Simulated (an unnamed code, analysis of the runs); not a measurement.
## A single-molecule junction: 4,4'-biphenylene with thiolate ends, between Au (111) faces with pyramids

Aim: how well does this molecule conduct, and through which levels?

The experiment to be reproduced. For 4,4'-dibenzenedithiol between gold the thermopower was measured as +12.9 μV/K at room temperature (Reddy et al., Science (2007), as cited in arXiv:1509.02817).

Main program and level: unnamed code; DFT PBE, plane waves, PAW; relaxation of a junction, electrodes held but for their tips, in the first sound run; inputs show where later runs differ.

Most raw output is cut from this account.

### 1. Set-up

The cell holds 84 atoms: 62 Au, 2 S, 12 C and 8 H. Cell: a = 8.825 Å, b = 8.825 Å, c = 33.433 Å, α = 90.0°, β = 90.0°, γ = 60.0°. Electrodes: Au (111) 3x3 face with a four-atom pyramid; the apex atoms were set 12.153 Å apart; the free molecule is Sc1ccc(-c2ccc(S)cc2)cc1. Regions: lower lead, 31 atoms (31 Au); bridge, 22 atoms (2 S, 12 C and 8 H); upper lead, 31 atoms (31 Au). The structure is stacked along c, and the current runs across the ab planes.

### 2. Relaxing the junction

The bridge and the electrodes' tips relax, while 54 atoms stay at the lead's spacing, so that the ends still repeat as a lead.

File input.yaml:

```yaml
crystal:
  lattice:
    - [8.8246926292, 0.0, 0.0]
    - [4.4123463146, 7.6424079975, 0.0]
    - [0.0, 0.0, 33.4332363422]
  atoms:
    - { symbol: Au, position: [0.722222222, 0.722222222, 0.0] }
    - { symbol: Au, position: [0.722222222, 0.055555556, 0.0] }
    - { symbol: Au, position: [0.722222222, 0.388888889, 0.0] }
    - { symbol: Au, position: [0.055555556, 0.722222222, 0.0] }
    - { symbol: Au, position: [0.055555556, 0.055555556, 0.0] }
    - { symbol: Au, position: [0.055555556, 0.388888889, 0.0] }
    - { symbol: Au, position: [0.388888889, 0.722222222, 0.0] }
    - { symbol: Au, position: [0.388888889, 0.055555556, 0.0] }
[... 72 atom lines left out ...]
    - { symbol: Au, position: [0.944444444, 0.277777778, 0.928161991] }
    - { symbol: Au, position: [0.277777778, 0.611111111, 0.928161991] }
    - { symbol: Au, position: [0.277777778, 0.944444444, 0.928161991] }
    - { symbol: Au, position: [0.277777778, 0.277777778, 0.928161991] }
kpoints:
  mp_grid: { grid: [2, 2, 1] }
scf:
  occupations: { method: fermi_dirac, width: 0.1 }
hamiltonian:
  xc: pbe
relax:
  constraints:
    - { sites: [0, 1, 2, 3, 4, 5, 6, 7, 8, 9, 10, 11, 12, 13, 14, 15, 16, 17, 18, 19, 20, 21, 22, 23, 24, 25, 26, 57, 58, 59, 60, 61, 62, 63, 64, 65, 66, 67, 68, 69, 70, 71, 72, 73, 74, 75, 76, 77, 78, 79, 80, 81, 82, 83] }
  f_tol: 0.05
  max_steps: 35
```

The run is started by

```console
$ dft run input.yaml --threads 16 --pin off --max-ram 32768MiB --backend cpu --events-out ev --progress --plain --runs-dir out
```

The job ended after 23 min (16 threads of Arm Neoverse N1, shared host; peak memory 22 GiB; 5.8 h of CPU time).

Relaxation path:

```tsv
step	energy less that of the first step (eV)	largest force component (eV/Å)
1	0.0000	1.3234
2	-0.8174	0.5704
3	-1.1186	0.2902
4	-1.1888	0.2060
5	-1.2260	0.1301
6	-1.2337	0.0445
7	-1.2337	0.0451
8	-1.2403	0.0693
9	-1.2427	0.0455
10	-1.2427	0.0456
11	-1.2446	0.0420
12	-1.2468	0.0641
13	-1.2485	0.1240
14	-1.2497	0.1166
15	-1.2511	0.0624
16	-1.2521	0.0252
```

The atoms that moved most (Å):

```tsv
atom	dx	dy	dz	length
H52	-0.256	-0.904	0.047	0.941
S45	-0.148	-0.882	-0.090	0.899
C43	-0.193	-0.674	-0.003	0.701
H46	-0.108	0.619	-0.105	0.637
C42	-0.137	-0.581	-0.029	0.597
H53	-0.171	-0.556	0.029	0.583
C44	-0.136	-0.486	0.007	0.505
Au31	-0.270	0.142	-0.379	0.486
```

This step gave:

* energy at zero smearing: -820188.9944 eV

The largest force component on a free atom ends at 0.025 eV/Å, under the limit of 0.05. The apex atoms end 12.91 Å apart, and their nearest bridge atoms lie at 2.30 Å (Au–S) and 2.30 Å (Au–S).

### 3. Transmission

This step: DFT PBE, plane waves, PAW; transmission of a junction between electrodes (unnamed code).

The cell is now read as a scatterer between two semi-infinite leads, named by two sites one period apart. The scattering states in its self-consistent potential are matched to the leads' states at each energy. A mesh across the current samples the surface zone of the faces.

File input.yaml:

```yaml
crystal:
  lattice:
    - [8.8246926292, 0.0, 0.0]
    - [4.4123463146, 7.6424079975, 0.0]
    - [0.0, 0.0, 33.4332363422]
  atoms:
    - { symbol: Au, position: [0.722222222, 0.722222222, 0.0] }
    - { symbol: Au, position: [0.722222222, 0.055555556, 0.0] }
    - { symbol: Au, position: [0.722222222, 0.388888889, 0.0] }
    - { symbol: Au, position: [0.055555556, 0.722222222, 0.0] }
    - { symbol: Au, position: [0.055555556, 0.055555556, 0.0] }
    - { symbol: Au, position: [0.055555556, 0.388888889, 0.0] }
    - { symbol: Au, position: [0.388888889, 0.722222222, 0.0] }
    - { symbol: Au, position: [0.388888889, 0.055555556, 0.0] }
[... 72 atom lines left out ...]
    - { symbol: Au, position: [0.944444444, 0.277777778, 0.928161991] }
    - { symbol: Au, position: [0.277777778, 0.611111111, 0.928161991] }
    - { symbol: Au, position: [0.277777778, 0.944444444, 0.928161991] }
    - { symbol: Au, position: [0.277777778, 0.277777778, 0.928161991] }
kpoints:
  mp_grid: { grid: [4, 4, 1] }
scf:
  occupations: { method: fermi_dirac, width: 0.1 }
hamiltonian:
  xc: pbe
output:
  transmission: { leads: [[75, 0]], e_range: [-2.0, 2.0], de: 0.05, kmesh: [4, 4] }
  dos: { projected: true, e_range: [-5, 4] }
  write_potential: true
  write_density: true
  volumetric_format: npy
  elf: true
```

Run time: 73 min. Hardware: 16 threads; peak memory 23 GiB; 16 h of CPU time.

This step gave:

```
energy at zero smearing                                      : -820190.7548 eV
transmission at the energy nearest the Fermi level, one spin : 0.09934
step of the lead's Hamiltonian                               : 33.2 meV
channels of the bulk lead, one spin, mean over the mesh      : 7.562
```

Table of transmission, one spin by energy, zero at the Fermi level:

```tsv
energy (eV)	transmission, one spin
-2.00	0.794
-1.90	0.559
-1.80	0.283
-1.70	0.228
-1.60	0.380
-1.55	0.0399
-1.45	0.0105
-1.35	0.0119
-1.25	0.0102
-1.15	0.0108
-1.05	0.0129
-0.90	0.0469
-0.80	0.448
-0.75	0.892
-0.70	0.373
-0.60	0.141
-0.50	0.118
-0.40	0.159
-0.25	0.605
-0.20	0.945
-0.15	0.725
-0.05	0.178
0.00	0.0993
0.05	0.0642
0.15	0.0322
0.25	0.0204
0.40	0.0111
0.50	0.00840
0.60	0.00688
0.70	0.00597
0.80	0.00542
0.90	0.00511
1.05	0.00485
1.15	0.00477
1.25	0.00435
1.35	0.00592
1.45	0.00605
1.55	0.00687
1.70	0.00805
1.80	0.00941
1.90	0.0115
2.00	0.0158
```

The open channels of the lead, one spin by energy, zero at the Fermi level:

```tsv
energy (eV)	open channels of the lead, one spin
-2.000	18
-1.800	10.2
-1.600	4.94
-1.400	5.69
-1.200	5.69
-1.000	5.69
-0.800	5.69
-0.600	5.81
-0.400	6.56
-0.200	7.69
0.000	7.56
0.200	7.69
0.400	7.31
0.600	7.31
0.800	7.31
1.000	8.06
1.200	7.88
1.400	7.88
1.600	7.88
1.800	7.5
2.000	7.5
```

The planar mean of the electrostatic potential energy, less the Fermi level oscillates, so the rows of the table below give means over windows of 2.53 Å about each position, cut where the curve ends. Its maxima inside the range that stand out by 2 % of the span (Å: eV): 1.2: 0.911, 3.6: 0.912, 6.1: 1.94, 8.2: 3.64, 11.3: 4.03, 15.6: 3.31, 16.8: 2.90, 18.1: 2.96, 19.6: 3.91, 22.9: 3.64, 25.0: 1.93, 27.5: 0.860, 29.9: 0.887, 32.2: 0.905. Its minima: 2.4: -16.2, 4.8: -16.0, 7.0: -1.82, 9.1: 2.69, 14.6: 2.13, 16.3: 2.14, 17.4: 2.16, 18.7: 2.29, 22.0: 2.69, 24.1: -1.82, 26.3: -16.0, 28.7: -16.2, 31.1: -16.2.

Table of planar mean of the electrostatic potential energy, less the Fermi level by z; means over each step:

```tsv
z (Å)	planar mean of the electrostatic potential energy, less the Fermi level (eV)
1.26	-8.26
3.79	-8.16
6.33	-2.23
8.86	2.99
11.39	3.28
13.92	2.49
16.45	2.64
18.98	3.10
21.51	3.25
24.04	0.537
26.57	-7.42
29.10	-7.71
31.63	-7.85
```

Projected DOS an atom over height of the atomic layer and energy from the Fermi level.  broadened by a Gaussian of 0.15 eV, since few k-points sample the long cell.

Ten even steps from '0' (0.00 states/eV) to '9' (4.34 states/eV), each cell a mean:
```
00000000000000000000000
00000000000000000000000
00000000000000000000000
00000000000000000000000
00000000000000000000000
00000100000000000200000
00000200000000000200000
00010300000000000201000
00011200000000000101000
00111100000000000111100
22252000000000000025222
55582101111011110128555
55594200000000000249555
44586100000000000158544
44567100000000000166544
54556100000000000265545
44557200000000000275544
44548100001000000184544
65647100001010000174656
66545100000000000154566
55544100000000000144555
54434101000000010143445
```
Columns: height of the atomic layer (Å) from 0 to 31.0 (not evenly spaced); rows upwards: energy from the Fermi level (eV) from -4.97 to 1.47.

Electrostatic potential energy in the ca plane at fractional y = 0.595, with atoms of Au and S and C and H within 0.2 Å of it. With pseudopotentials it is smooth inside the atoms' cores, unlike the true potential.

Ten even steps from '0' (-41 eV) to '9' (13 eV), each cell a mean:
```
99999830002799999999999999999999999999999999
99999830002799999999999999999999999999999999
88889862125899999999999999999999999999999999
75578987668999999999999999999999999999999999
52358999899999999999999999999999999999999999
53368998889999999999999999999999999999999999
76678986558999999999999999999999999999999999
98899851014899999999999999999999977999999999
99999830002799999999999999999999834899999999
99999830002799999999999999999998646899999999
88889862125899999999899999878776103899988999
75578987668998889987678999974124001788866899
52358999899998888863247999982004324446755777
53368998889998888851026899983026776205877632
76678986557999999862137899975468987436888500
98899851014899999986568778840058998778999732
99999830002799999998886323630048887679999735
99999830002799999999984232462365687679999715
88889862125899999999984232488763478789999878
75578987668999999999996323689975689999999999
52358999899999999999998767899998899999999999
53368998889999999999999999999999999999999999
76678986558999999999999999999999999999999999
98899851014899999999999999999999999999999999
```
Columns run along c (16.0 Å, from fractional 0.05 to 0.53 of the cell; values clipped at the 3rd and 97th percentile), rows up along a (8.8 Å). Atoms in or near the plane, at fractional coordinates: Au at (0.14, 0.94), Au at (0.14, 0.28), Au at (0.14, 0.61), S at (0.32, 0.23), C at (0.36, 0.32), C at (0.41, 0.52), C at (0.37, 0.46), H at (0.42, 0.62), H at (0.51, 0.27).

Valence density in the ca plane at fractional y = 0.595, with atoms of Au and S and C and H within 0.2 Å of it. It is the smooth field of the valence electrons, not physical close to the nuclei.

Ten steps, logarithmic in the rise over the least value, from '0' (0 e/Å³) to '9' (13 e/Å³), each cell a mean:
```
00000000000000000000000000000000001111111112
00000000000000000000000000000000001121111122
00000000000000000000000000000000011222111233
00000000000000000000000000000000012333222455
00000000000000000000000000000011112343223566
00000000000000000000100000001222222343223466
01110000111111100011110000013565322333212344
12321001111111111111211000125787532222111222
24541001222111121111111111136999632211111112
35542112222111222111111222236898632221111122
55543122332111232111112343334676422222111233
66554333443222333210013455322343222333222455
55555444444434444210013455322222122343223566
43455544445555544321012344322332222343223466
22345432235554444431001222234665322333212344
21234421134553223321000111247887522222111222
33344321124542111110000001248998622111111112
44444321024531000000000000147998522221111122
44433210012220000000000000135776322222111233
43322110000000000000000000012443222333222455
32111000000000000000000000001111112343223566
21000000000000000000000000000000112343223466
10000000000000000000000000000000012333212344
00000000000000000000000000000000011222111222
```
Columns run along c (16.0 Å, from fractional 0.39 to 0.87 of the cell), rows up along a (8.8 Å). Atoms in or near the plane, at fractional coordinates: C at (0.41, 0.52), H at (0.42, 0.62), H at (0.51, 0.27), Au at (0.72, 0.29).

ELF in the ca plane at fractional y = 0.595, with atoms of Au and S and C and H within 0.2 Å of it. It is the smooth field of the valence electrons, not physical close to the nuclei.

Values in units of 1e-1, 13 rows by 16 columns, each cell a mean:
```
1.5 0.0 0.0 0.0 0.1 0.0 0.1 0.4 0.0 0.0 0.1 0.5 1.7 1.8 1.2 1.8
0.0 0.0 0.1 0.2 0.7 0.2 0.6 2.9 0.6 0.1 0.5 0.9 2.1 2.2 1.7 2.9
2.1 0.4 1.0 1.4 2.4 0.8 1.9 6.4 1.9 0.5 1.9 2.0 2.6 3.1 2.2 4.5
8.2 3.9 2.1 4.5 5.0 2.7 3.0 7.7 2.7 1.0 3.5 3.7 2.4 2.5 1.9 3.5
8.8 6.5 2.2 5.8 3.4 4.9 4.0 6.3 2.6 1.9 5.0 5.5 2.3 1.7 1.2 1.9
6.3 5.0 3.2 5.9 0.9 5.7 3.1 2.8 2.9 3.0 3.9 4.8 2.1 1.9 1.5 2.3
5.5 7.1 6.6 6.7 4.8 6.6 3.3 1.3 3.8 3.7 2.3 2.2 2.2 2.9 2.1 4.2
3.9 6.0 6.3 6.6 6.2 7.1 8.6 1.5 3.4 3.0 2.9 2.8 2.2 2.9 2.1 4.1
2.0 7.2 3.4 5.2 7.3 4.7 9.8 1.9 1.9 2.6 5.2 5.1 2.0 1.9 1.4 2.2
6.7 6.8 3.2 6.3 9.1 1.1 6.5 0.7 0.7 2.3 5.5 5.1 2.0 1.8 1.3 2.0
6.6 5.7 4.6 3.4 8.3 0.4 0.6 0.1 0.3 1.7 3.5 2.9 2.2 2.5 1.9 3.6
6.1 1.4 2.7 0.3 2.0 0.1 0.0 0.0 0.1 0.8 1.7 1.5 2.6 3.1 2.2 4.5
5.3 0.2 0.3 0.0 0.0 0.0 0.0 0.0 0.0 0.1 0.3 0.7 2.0 2.2 1.7 2.8
```
Columns run along c (16.0 Å, from fractional 0.39 to 0.87 of the cell), rows up along a (8.8 Å). Atoms in or near the plane, at fractional coordinates: C at (0.41, 0.52), H at (0.42, 0.62), H at (0.51, 0.27), Au at (0.72, 0.29).

The transmission at the computed energy nearest the Fermi level is 0.0993. The value hangs on where a semilocal functional puts the molecule's levels, which is known only roughly. The lead's Hamiltonian steps by 33.2 meV, which the program calls too much for a lead.

### 4. Landauer integrals

This step: Landauer integrals over the computed T(E), interpolated linearly between its energies (analysis of the runs above).

Conductance and thermopower are moments of T(E) over the thermal window.

Numbers from this step:

```yaml
conductance_at_300_k_interpolated_from_t_e: 0.1244 G₀
```

T(E) held rigid; rough near sharp steps of T(E). Table of conductance at 300 K by shift of the leads' level:

```tsv
shift of the leads' level (eV)	conductance at 300 K (G₀)
-1.65	0.245
-1.55	0.121
-1.40	0.0118
-1.30	0.0107
-1.20	0.0106
-1.10	0.0119
-0.95	0.0363
-0.85	0.213
-0.75	0.583
-0.65	0.257
-0.50	0.127
-0.40	0.177
-0.30	0.396
-0.15	0.647
-0.05	0.226
0.05	0.0746
0.15	0.0348
0.30	0.0168
0.40	0.0114
0.50	0.00855
0.65	0.00643
0.75	0.00570
0.85	0.00527
0.95	0.00501
1.10	0.00480
1.20	0.00475
1.30	0.00619
1.40	0.00600
1.55	0.00690
1.65	0.00786
```

The two levels move by half the bias each and T(E) is held rigid. Current from the zero-bias T(E) against bias:

```tsv
bias (V)	current from the zero-bias T(E) (μA)
0.000	0
0.100	1.03
0.200	2.47
0.300	4.70
0.400	7.58
0.500	10.3
0.600	12.3
0.700	13.6
0.800	14.5
0.900	15.1
1.000	15.7
1.100	16.2
1.200	16.8
1.300	17.6
1.400	19.0
1.500	21.0
1.600	23.1
1.700	24.4
1.800	25.0
1.900	25.2
2.000	25.3
```

### 5. The free molecule

This step: DFT PBE, plane waves, PAW; relaxed free molecule in a box (unnamed code).

System of this step: free molecule Sc1ccc(-c2ccc(S)cc2)cc1. The cell holds 24 atoms: 2 S, 12 C and 10 H. Its edges and angles: a = 20.250 Å, b = 13.570 Å, c = 11.490 Å, α = 90.0°, β = 90.0°, γ = 90.0°. Vacuum lies along a, b and c.

The free, neutral molecule, closed with hydrogen where the bridge has an open valence and else unchanged, gives a gap to hold against the spacing of the resonances in T(E).

File input.yaml:

```yaml
crystal:
  lattice:
    - [20.25, 0.0, 0.0]
    - [0.0, 13.57, 0.0]
    - [0.0, 0.0, 11.49]
  atoms:
    - { symbol: S, position: [0.7616444908, 0.5560579284, 0.5024612721] }
    - { symbol: C, position: [0.6745334147, 0.5395160353, 0.5008978811] }
    - { symbol: C, position: [0.6346146351, 0.6063089722, 0.4411353836] }
    - { symbol: C, position: [0.5659794895, 0.5943249635, 0.4399340647] }
    - { symbol: C, position: [0.5357864296, 0.5155458908, 0.4986154429] }
    - { symbol: C, position: [0.5766266352, 0.449224567, 0.5587881767] }
    - { symbol: C, position: [0.645282408, 0.461102388, 0.560188596] }
    - { symbol: C, position: [0.4635936302, 0.5030135261, 0.4973832939] }
    - { symbol: C, position: [0.4347347416, 0.4137235652, 0.4623950036] }
    - { symbol: C, position: [0.3660984849, 0.4017482023, 0.4612743216] }
    - { symbol: C, position: [0.3248495745, 0.4790198716, 0.4948980568] }
    - { symbol: C, position: [0.3527489324, 0.5680822783, 0.5305040081] }
    - { symbol: C, position: [0.4214109136, 0.5799114428, 0.5314673365] }
    - { symbol: S, position: [0.2377301866, 0.4625430656, 0.4939228198] }
    - { symbol: H, position: [0.7776461278, 0.4601955403, 0.5005032382] }
    - { symbol: H, position: [0.6563972554, 0.6681333421, 0.394721062] }
    - { symbol: H, position: [0.5361029115, 0.6469900725, 0.3916449086] }
    - { symbol: H, position: [0.5550153534, 0.3879163736, 0.6065619624] }
    - { symbol: H, position: [0.6752069184, 0.4087494669, 0.6086261422] }
    - { symbol: H, position: [0.4656946964, 0.3525231865, 0.4346185251] }
    - { symbol: H, position: [0.3453706757, 0.3316138541, 0.4336332179] }
    - { symbol: H, position: [0.3217355778, 0.6290134907, 0.5585152096] }
    - { symbol: H, position: [0.4419273283, 0.649845477, 0.5605631038] }
    - { symbol: H, position: [0.2222222222, 0.5545114387, 0.4611757748] }
kpoints:
  mp_grid: { grid: [1, 1, 1] }
scf:
  occupations: { method: fixed }
hamiltonian:
  xc: pbe
relax:
  f_tol: 0.03
  max_steps: 40
output:
  eigenvalues: true
  write_potential: true
  write_density: true
  volumetric_format: npy
```

It took 38 s on 16 threads; peak memory 1.8 GiB.

The steps of the relaxation:

```tsv
step	energy less that of the first step (eV)	largest force component (eV/Å)
1	0.0000	0.5877
2	-0.0461	0.2590
3	-0.0678	0.4208
4	-0.0855	0.3407
5	-0.0990	0.1602
6	-0.1048	0.0326
7	-0.1084	0.0388
8	-0.1088	0.0349
9	-0.1091	0.0040
10	-0.1091	0.0039
```

The atoms that moved most (Å):

```tsv
atom	dx	dy	dz	length
H15	0.020	0.124	0.476	0.493
H24	-0.045	0.005	0.486	0.488
H19	0.027	-0.210	-0.352	0.410
H22	-0.008	0.111	-0.394	0.409
H18	0.020	-0.184	-0.337	0.385
H23	-0.002	0.090	-0.374	0.384
H17	-0.006	0.159	0.261	0.306
H20	-0.008	-0.085	0.294	0.306
```

Final coordinates:

```xyz
24
Lattice="20.2500 0.0000 0.0000 0.0000 13.5700 0.0000 0.0000 0.0000 11.4900" Properties=species:S:1:pos:R:3
S    15.4220    7.5640    5.6983
C    13.6738    7.2954    5.7180
C    12.8488    8.3063    5.2022
C    11.4668    8.1499    5.1948
C    10.8538    6.9876    5.6958
C    11.6957    5.9850    6.2086
C    13.0796    6.1307    6.2234
C     9.3854    6.8254    5.6806
C     8.7903    5.5687    5.4698
C     7.4085    5.4106    5.4498
C     6.5657    6.5154    5.6438
C     7.1419    7.7753    5.8573
C     8.5257    7.9213    5.8730
S     4.8189    6.2392    5.6094
H    15.7674    6.3688    6.2271
H    13.2920    9.2148    4.7921
H    10.8505    8.9385    4.7614
H    11.2587    5.0800    6.6322
H    13.6996    5.3367    6.6415
H     9.4220    4.6987    5.2874
H     6.9802    4.4239    5.2688
H     6.5072    8.6466    6.0237
H     8.9473    8.9083    6.0672
H     4.4555    7.5293    5.7853
```

This step gave:

* HOMO LUMO gap: 3.103 eV

The free molecule's gap is 3.10 eV. In the junction the levels shift and broaden, so this is a guide to their spacing and no more.

### 6. Summary of results

```yaml
homo_lumo_gap_of_the_free_neutral_molecule: 3.10 eV
conductance_pbe: 0.124 G₀
thermopower_measured: 13 μV/K (Reddy et al., Science (2007), as cited in arXiv:1509.02817)
```

What this shows: The junction conducts 0.124 G₀ at 300 K; the nearest peak of T(E) above 0.3 on either side, where the window holds one (others may lie past its ends), lies 0.20 eV below the Fermi level. One ideal geometry is set against a histogram over many junctions. A peak of T(E) lies close to the Fermi level, so the values hang on its place, which a semilocal functional gives only roughly, and a spin-polarised solution was not tried. The energy step of 0.05 eV was too wide for the program's own thermal average, so the values at 300 K come from a linear interpolation of T(E) and are rough where T(E) is steep. The mesh of 4 × 4 points across the current is coarse: where the lead's channel count steps, T(E) can show bumps that belong to the mesh. Transport is coherent and elastic here: the atoms are frozen, so scattering by vibrations plays no part. Neighbouring rings are twisted by up to 32°; a twist weakens the π coupling, and this is one conformer of several. The free region is short: held atoms still bear up to 0.7 eV/Å after a relaxation. Spin-orbit coupling is left out, which matters for the bands of heavy atoms. In 1 run the program finds the step of the lead's Hamiltonian too large, so longer leads may change the transmission.

[Logs are printed without paths, hosts, clocks, repeated set-up lines and the standing remarks that a program may print on its own settings, such as how far it seeks lower states.]

[Hosts, paths, dates, database ids (printed as entryN), source tags and the programs' standing remarks are cut or masked in the printed files.]
